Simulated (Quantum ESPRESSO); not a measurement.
The system is MgS, space group F-43m.

```xyz
2
Lattice="-2.7992 0.0000 2.7992 0.0000 2.7992 2.7992 -2.7992 2.7992 0.0000" Properties=species:S:1:pos:R:3 pbc="T T T"
Mg    0.0000    0.0000    0.0000
S    -4.1988    4.1988    4.1988
```

Computed with Quantum ESPRESSO 7.5: DFT LDA, scalar-relativistic, plane waves, JTH PAW pseudopotentials. Settings: cutoff 60 Ry, 8×8×8 k-mesh, fixed occupations, response threshold 1.00e-18, field response on, q point (0, 0, 0).

Question: Give the Born charge (rows field, columns displacement), before the sum rule at this level of theory.

Neutrality makes the Born charges add up to zero, which they do to 0.01 e. The most electronegative element, S, alone carries negative charge. Mean Born charge (rows field, columns displacement), before the sum rule: Mg1 1.87, S2 -1.87 e.

Born charge (rows field, columns displacement), before the sum rule (e), principal values of the symmetric part by kind of site:

```
atom  atoms with these values    low  middle   high   mean
 Mg1                        1   1.87    1.87   1.87   1.87
  S2                        1  -1.87   -1.87  -1.87  -1.87
```

In full for Mg1:

```
1.87 0.00 0.00
0.00 1.87 0.00
0.00 0.00 1.87
```

Wall times in the study that this comes from, which may hold more runs than are used here (LDA, MgS, 2 atoms, k-mesh 8×8×8, cutoff 60 Ry), all on 4 MPI ranks of Intel Xeon Platinum 8488C (Sapphire Rapids), shared host:

| program | run | wall time |
| --- | --- | --- |
| Quantum ESPRESSO's pw.x | SCF | 7.2 s |
| Quantum ESPRESSO's ph.x | phonons by linear response | 1.8 min |

Each time is that of one step. Some steps read the files of earlier runs, which need not all be listed here.

[Host names and launcher messages were left out of these logs when they were recorded.]

[Logs are printed without paths, hosts, clocks, repeated set-up lines and the standing remarks that a program may print on its own settings, such as how far it seeks lower states.]

[Hosts, paths, dates, database ids (printed as entryN), source tags and the programs' standing remarks are cut or masked in the printed files.]
